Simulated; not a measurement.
# Rb_K in KS (P-62m), charge 0, part 2 of 2

One charge state (0) of a substitutional impurity in KS (P-62m), run in a cell of 24 host atoms with 1 K taken out and 1 Rb put in.

Plane-wave PAW DFT, PBEsol; relaxation and single points of a defect supercell.

So far: The structure; Geometry, PBEsol.

## 3. Levels and charges at this geometry

Level of this step: plane-wave PAW DFT, PBEsol; single point of a neutral defect supercell on the structure relaxed with PBEsol; PAW set soft_1.

The relaxed structure is kept and the sampling changed to a 2×2×2 shifted mesh. This run also reports how far each state near the gap is spread.

The sampling is now a 2×2×2 shifted mesh.

Contents of q0.point/input.yaml:

```yaml
crystal:
  checkpoint: "../q0.relax.run"
  host: checkpoint
basis:
  ecutwfc: 420
  xc_grid: 2
hamiltonian:
  xc: pbesol
  pseudopotentials: { kind: paw, paw: { folder: soft_1 }, xc_functional: pbe }
kpoints:
  mp_grid: { grid: [2, 2, 2], shift: [0.5, 0.5, 0.5] }
scf:
  occupations: { method: fermi_dirac, width: 0.01 }
  max_iter: 80
output:
  forces: true
  eigenvalues: true
  charged_corrections:
    epsilon: [2.94, 2.94, 3.85]
    static_epsilon: [5.17, 5.17, 7.31]
    defect_position: [0.345182, 0.654818, 0.654818]
  eigenstates: { localisation: true }
  populations: true
  band_densities: [{ bands: [v1, v1] }, { bands: [c1, c1] }]
  write_density: true
  write_potential: true
  volumetric_format: npy
  elf: true
checkpoint:
  read: "../q0.relax.run"
  write: "../q0.point.run"
  compress: false
  write_wavefunctions: false
  write_every: 100000
```

Command:

```console
$ dft run input.yaml --threads 4 --pin off --max-ram 15073MiB --backend cpu --events-out ev --progress --plain --runs-dir out
```

Numbers of over 12 decimals in the logs are rounded to 6 here.

Log:

```text
[...]
crystal.checkpoint: the structure is that of <dir>, a `relax` run, at its step 4: its result, under pbesol at a charge of 0 e; 24 atoms read, 0 with a starting moment; crystal.structure_sha256 for this input is
[...]
Crystal: 24 atoms, lattice volume = 708.515 Å³
Basis set: ecut = 420 eV, 13781 PW (Γ), exchange–correlation on 144×144×120 points (8 copies of the dense FFT grid, shifted against one another)
Bands: 114, of which v1, the nominal top of the filled ones, is band 90 counted from 1 (89 counted from 0)
Symmetry: 1 space group operations
[...]
k-points: 4 of 8 (time reversal used)
[...]
SCF iter   6: F=-30534.818526 eV  HF=-30534.818525 eV  |F-HF|=8.60e-8  |Δ(HF+E_count)|=   1.03e-6  Δρ=2.12e-6  dr2=5.39e-8  ethr=5.56e-11  ⟨swp⟩=20.2  Hψ=4193  notcnv=0
SCF 1 converged in 6 iterations: F = -30534.818526 eV  dr2 = 5.39e-8
[...]
SCF converged after 6 iterations
Free energy (F): -30534.818526 eV
[...]
Internal energy: -30534.818526 eV  (E = F + TS)
E sigma→0 (E₀):  -30534.818526 eV
Fermi energy:    4.725119 eV
[...]
--- Forces (eV/Å), atoms counted from 1 ---
  atom   1  K      0.00222468     0.00519051    -0.00570017
  atom   2  K      0.00454217     0.00444230     0.00427664
  [... 1 atom left out ...]
  atom   4  K     -0.00448798    -0.00399296    -0.00967329
  atom   5  K      0.00226727    -0.00082525    -0.00498849
  atom   6  K     -0.00009894    -0.00138644     0.00119915
  [... 4 atoms left out ...]
  atom  11  Rb     0.01560840    -0.00747409    -0.00075907
  [... 1 atom left out ...]
  atom  13  S      0.00328375    -0.01904505     0.18081902
  [... 1 atom left out ...]
  atom  15  S      0.00158703    -0.01504270    -0.18172487
  [... 1 atom left out ...]
  atom  17  S      0.00416911     0.00983782    -0.18336173
  [... 1 atom left out ...]
  atom  19  S     -0.00232801     0.00333330     0.18188061
  [... 1 atom left out ...]
  atom  21  S     -0.02300778     0.00093325     0.15389587
  [... 2 atoms left out ...]
  atom  24  S     -0.02246192     0.00197426    -0.15273757
  max |Σ_I F_I| component: 1.17e-5 eV/Å
--- Band table (eV) ---
[...]
[... further k-points left out ...]
--- Löwdin populations: 24 sites ---
  site symbol       q [e]
     0      K      8.2656
     1      K      8.2656
  [... 1 atom left out ...]
     3      K      8.2655
     4      K      8.2660
     5      K      8.2660
  [... 4 atoms left out ...]
    10     Rb      8.2204
  [... 1 atom left out ...]
    12      S      6.6230
  [... 1 atom left out ...]
    14      S      6.6225
  [... 1 atom left out ...]
    16      S      6.6225
  [... 1 atom left out ...]
    18      S      6.6227
  [... 1 atom left out ...]
    20      S      6.6259
  [... 2 atoms left out ...]
    23      S      6.6262
  spilling = 0.007906 (of n_electrons = 180.000000)
--- Band densities, each state counted as filled ---
  window                                       electrons  max residual (eV)  cut levels
  bands: [v1, v1]                               2.000000             3.5e-9           0
  bands: [c1, c1]                               2.000000             2.5e-4           0
```

Run time: 19 s. Hardware: 4 threads of Arm Neoverse V1, shared host; peak memory 1.7 GiB; 74 s of CPU time.

In the SCF lines HF is the Harris–Foulkes energy and dr2 the Hartree energy of the density residual, in eV; the loop may stop once dr2 is under the threshold and the program's other checks hold. Hψ counts applications of the Hamiltonian.

Under PBEsol at a 2×2×2 shifted mesh the largest force component on this structure is 0.18 eV/Å, so it isn't at rest in these settings.

States next to the filling edge at the first k-point, on the run's own zero (eigenstates.tsv). The participation number counts the atoms that a state is spread over, of 24; bands count from 0.

```tsv
spin	band	energy (eV)	occupation	participation	largest share on	share
both	84	3.504	2.00	12.9	S13	0.12
both	85	3.511	2.00	9.3	S16	0.17
both	86	3.561	2.00	14.9	S23	0.09
both	87	3.604	2.00	14.8	S15	0.09
both	88	3.750	2.00	14.5	S20	0.09
both	89	3.758	2.00	14.2	S14	0.09
both	90	5.870	0.00	10.7	S14	0.11
both	91	5.910	0.00	14.2	S17	0.09
both	92	5.927	0.00	8.0	S21	0.17
both	93	6.597	0.00	22.0	Rb11	0.06
both	94	7.372	0.00	23.1	S21	0.05
```

Under PBEsol at the first k-point of a 2×2×2 shifted mesh, the highest filled state is spread over 14 of 24 atoms, and the lowest empty one, 2.11 eV above it, is spread over 11 of 24 atoms.

Valence electrons by atom (Löwdin), nearest atoms first, with the excess over far atoms of the same element, which can also hold differences between inequivalent host sites (the log counts sites from 0):

```tsv
atom	distance from the centre (Å)	electrons	excess
Rb11	0.03	8.220	-
S19	3.17	6.623	0.001
S17	3.17	6.623	0.001
S13	3.19	6.623	0.001
S15	3.19	6.622	0.001
S24	3.24	6.626	0.005
S21	3.24	6.626	0.004
K5	3.99	8.266	0.007
```

Smooth density of the highest filled band in the ab plane at fractional z = 0.655, through the centre, with atoms of K and Rb and S within 0.45 Å of it.

Values in units of 1e-2 Å⁻³, 13 rows by 16 columns, each cell a mean:
```
0.1 0.0 0.1 0.1 0.0 0.0 0.0 0.0 0.0 0.0 0.1 1.0 1.2 0.4 0.1 0.1
0.5 0.2 0.0 0.0 0.0 0.0 0.0 0.1 0.1 0.1 0.1 0.2 0.2 0.1 0.1 0.3
3.9 1.7 0.2 0.0 0.0 0.0 0.0 0.1 0.2 0.1 0.1 0.0 0.0 0.0 0.3 1.7
2.8 1.7 0.6 0.1 0.0 0.1 0.2 0.1 0.1 0.1 0.1 0.1 0.0 0.0 0.3 1.5
0.8 1.9 0.8 0.1 0.1 0.2 0.2 0.0 0.0 0.0 0.0 0.1 0.1 0.0 0.0 0.1
0.3 0.5 0.2 0.1 0.1 0.1 0.0 0.0 0.0 0.0 0.0 0.0 0.1 0.0 0.0 0.1
0.0 0.1 0.1 0.1 0.4 0.6 0.3 0.0 0.0 0.0 0.0 0.0 0.1 0.1 0.1 0.1
0.1 0.0 0.0 0.3 2.0 3.4 0.9 0.1 0.0 0.0 0.1 0.1 0.1 0.1 0.1 0.1
0.0 0.0 0.0 0.1 1.2 1.5 1.9 0.7 0.1 0.0 0.1 0.1 0.0 0.0 0.0 0.0
0.0 0.0 0.1 0.0 0.2 1.9 2.6 0.7 0.1 0.0 0.1 0.0 0.0 0.0 0.0 0.0
0.0 0.0 0.1 0.2 0.1 0.1 0.3 0.1 0.1 0.2 0.6 0.6 0.1 0.0 0.0 0.0
0.1 0.0 0.1 0.2 0.2 0.1 0.0 0.0 0.1 0.6 2.5 3.2 0.9 0.1 0.0 0.0
0.1 0.0 0.0 0.1 0.1 0.0 0.0 0.0 0.1 0.3 0.9 1.3 2.0 0.6 0.1 0.0
```
Columns run along a (10.2 Å), rows up along b (10.2 Å). Atoms in or near the plane, at fractional coordinates: K at (0.75, 0.75), K at (0.65, 0.34), K at (0.00, 0.00), Rb at (0.35, 0.65), S at (0.74, 0.07), S at (0.07, 0.74), S at (0.34, 0.34).

Smooth density of the lowest empty band in the ab plane at fractional z = 0.655, through the centre, with atoms of K and Rb and S within 0.45 Å of it.

Values in units of 1e-2 Å⁻³, 13 rows by 16 columns, each cell a mean:
```
0.0 0.0 0.0 0.0 0.0 0.0 0.0 0.2 0.9 1.8 2.9 1.9 0.2 0.0 0.0 0.0
0.1 0.1 0.0 0.0 0.0 0.0 0.0 0.2 0.6 1.1 1.2 0.7 0.2 0.0 0.0 0.0
0.8 1.7 0.5 0.0 0.0 0.0 0.0 0.0 0.2 0.3 0.3 0.1 0.1 0.0 0.1 0.1
2.3 1.5 1.0 0.1 0.0 0.0 0.0 0.0 0.0 0.0 0.1 0.4 0.2 0.3 0.8 1.8
3.2 0.5 0.1 0.0 0.0 0.0 0.0 0.0 0.0 0.0 0.0 0.1 0.2 0.7 1.5 3.0
1.1 0.4 0.1 0.0 0.0 0.0 0.0 0.0 0.0 0.0 0.0 0.0 0.2 0.6 1.2 1.5
0.4 0.2 0.1 0.0 0.0 0.0 0.0 0.0 0.0 0.0 0.0 0.0 0.0 0.2 0.5 0.6
0.2 0.1 0.0 0.0 0.0 0.0 0.1 0.0 0.0 0.0 0.0 0.0 0.0 0.0 0.1 0.1
0.1 0.0 0.0 0.0 0.1 0.1 0.1 0.0 0.0 0.0 0.0 0.0 0.0 0.0 0.0 0.0
0.0 0.0 0.0 0.0 0.1 0.1 0.0 0.0 0.0 0.0 0.0 0.0 0.0 0.0 0.0 0.0
0.0 0.0 0.0 0.0 0.0 0.0 0.0 0.0 0.0 0.0 0.1 0.3 0.2 0.0 0.0 0.0
0.0 0.0 0.0 0.0 0.0 0.0 0.1 0.1 0.2 0.2 0.3 1.4 2.2 0.4 0.0 0.0
0.0 0.0 0.0 0.0 0.0 0.1 0.2 0.2 0.7 1.5 3.5 2.6 1.0 0.4 0.0 0.0
```
Columns run along a (10.2 Å), rows up along b (10.2 Å). Atoms in or near the plane, at fractional coordinates: K at (0.75, 0.75), K at (0.65, 0.34), K at (0.00, 0.00), Rb at (0.35, 0.65), S at (0.74, 0.07), S at (0.07, 0.74), S at (0.34, 0.34).

ELF in the ab plane at fractional z = 0.655, through the centre, with atoms of K and Rb and S within 0.45 Å of it. It is the smooth field of the valence electrons, not physical close to the nuclei.

Values, 13 rows by 16 columns, each cell a mean:
```
0.79 0.49 0.06 0.08 0.04 0.34 0.52 0.26 0.03 0.10 0.43 0.74 0.81 0.39 0.20 0.75
0.21 0.15 0.12 0.21 0.09 0.01 0.03 0.15 0.24 0.06 0.04 0.12 0.13 0.05 0.04 0.15
0.87 0.75 0.42 0.10 0.08 0.24 0.17 0.12 0.28 0.07 0.35 0.76 0.75 0.28 0.25 0.80
0.66 0.80 0.72 0.13 0.63 0.79 0.79 0.36 0.04 0.06 0.67 0.84 0.85 0.42 0.27 0.80
0.73 0.88 0.62 0.23 0.81 0.33 0.69 0.62 0.04 0.02 0.28 0.61 0.50 0.11 0.09 0.46
0.24 0.34 0.18 0.10 0.59 0.74 0.67 0.24 0.04 0.07 0.02 0.03 0.11 0.20 0.08 0.07
0.42 0.40 0.09 0.07 0.25 0.30 0.22 0.08 0.02 0.04 0.11 0.06 0.21 0.49 0.17 0.11
0.87 0.84 0.29 0.32 0.86 0.84 0.79 0.51 0.07 0.57 0.81 0.69 0.16 0.12 0.06 0.52
0.77 0.60 0.12 0.35 0.70 0.15 0.66 0.74 0.16 0.80 0.73 0.84 0.35 0.02 0.02 0.39
0.08 0.09 0.28 0.38 0.57 0.68 0.85 0.68 0.08 0.46 0.67 0.47 0.08 0.10 0.12 0.04
0.02 0.15 0.57 0.58 0.29 0.19 0.19 0.10 0.02 0.14 0.32 0.40 0.28 0.16 0.15 0.04
0.62 0.31 0.15 0.34 0.10 0.38 0.69 0.54 0.08 0.57 0.89 0.85 0.78 0.38 0.07 0.42
0.80 0.77 0.13 0.02 0.13 0.77 0.87 0.76 0.11 0.42 0.75 0.63 0.88 0.54 0.27 0.83
```
Columns run along a (10.2 Å), rows up along b (10.2 Å). Atoms in or near the plane, at fractional coordinates: K at (0.75, 0.75), K at (0.65, 0.34), K at (0.00, 0.00), Rb at (0.35, 0.65), S at (0.74, 0.07), S at (0.07, 0.74), S at (0.34, 0.34).

## 4. A series in k-mesh

Contents of q0.s0/input.yaml:

```yaml
crystal:
  checkpoint: "../q0.relax.run"
  host: checkpoint
basis:
  ecutwfc: 420
  xc_grid: 2
hamiltonian:
  xc: pbesol
  pseudopotentials: { kind: paw, paw: { folder: soft_1 }, xc_functional: pbe }
kpoints:
  mp_grid: { grid: [1, 1, 1] }
scf:
  occupations: { method: fixed }
  max_iter: 80
output:
  forces: true
  eigenvalues: true
  charged_corrections:
    epsilon: [2.94, 2.94, 3.85]
    static_epsilon: [5.17, 5.17, 7.31]
    defect_position: [0.345182, 0.654818, 0.654818]
checkpoint:
  read: "../q0.relax.run"
  write: "../q0.s0.run"
  compress: false
  write_wavefunctions: false
  write_every: 100000
```

Single points on the same structure, on Arm Neoverse V1, shared host:

```tsv
setting	threads	energy less the last (eV)	largest force (eV/Å)	SCF cycles	time	peak memory (GiB)
1x1x1 Gamma	4	0.5337	0.012	2	1.4 s	0.63
1x1x1 quarter point	4	0.0419	0.186	7	5.6 s	0.81
1x1x1 zone corner	4	-0.4292	0.344	7	2.5 s	0.79
2x2x2 Gamma	4	0.0044	0.173	6	12 s	1.9
3x3x3 Gamma	4	0.0000	0.178	6	51 s	2.2
```

## 5. Outcome

```
charge                                                                 : 0
total moment                                                           : none, the run has no spin polarisation
energy gained in the first finished relaxation of this state as set up : 0.16 eV, from the randomly displaced start
largest displacement from the ideal sites                              : 0.09 Å
neighbours of Rb11                                                     : S 3.19, S 3.19, S 3.19, S 3.19, S 3.22, S 3.22 Å
move of Rb11 off its site                                              : 0.02 Å
highest filled state at the first k-point                              : spread over 14 of 24 atoms
lowest empty state at the first k-point                                : 2.11 eV above it, spread over 11 of 24 atoms
```

In words: At charge 0 the cell relaxes by 0.16 eV from its start (a figure that depends in part on that start) in its first finished relaxation; after the last one (PBEsol) atoms stand up to 0.09 Å from the ideal sites; at the first k-point the highest filled state is spread over 14 of 24 atoms and the lowest empty one lies 2.11 eV above it. place-levels (PBEsol) holds charge 0 at 0 μB, and puts (+1/0) at -0.02 eV (with band filling) and (0/−1) at 1.71 eV above the valence top, with a gap of 1.42 eV. The energy fell by 0.158 eV from the randomly displaced start; against the sites as typed, S13 ends farthest off, by 0.09 Å, once the mean shift is taken out. What this leaves open: the images are only 8.5 Å apart; PBEsol makes the gap too small and tends to spread out bound carriers; force components of up to 0.18 eV/Å remain in a run at the final settings.

[Logs are printed without paths, hosts, clocks, repeated set-up lines and the standing remarks that a program may print on its own settings, such as how far it seeks lower states.]

[Hosts, paths, dates, database ids (printed as entryN), source tags and the programs' standing remarks are cut or masked in the printed files.]

[A defect's name tells the site on which it was built; relaxed atoms can leave that site.]

[For some hosts the program warned that the k-mesh of the response run may be too coarse for force constants and the static dielectric constant; such warnings are not shown here.]
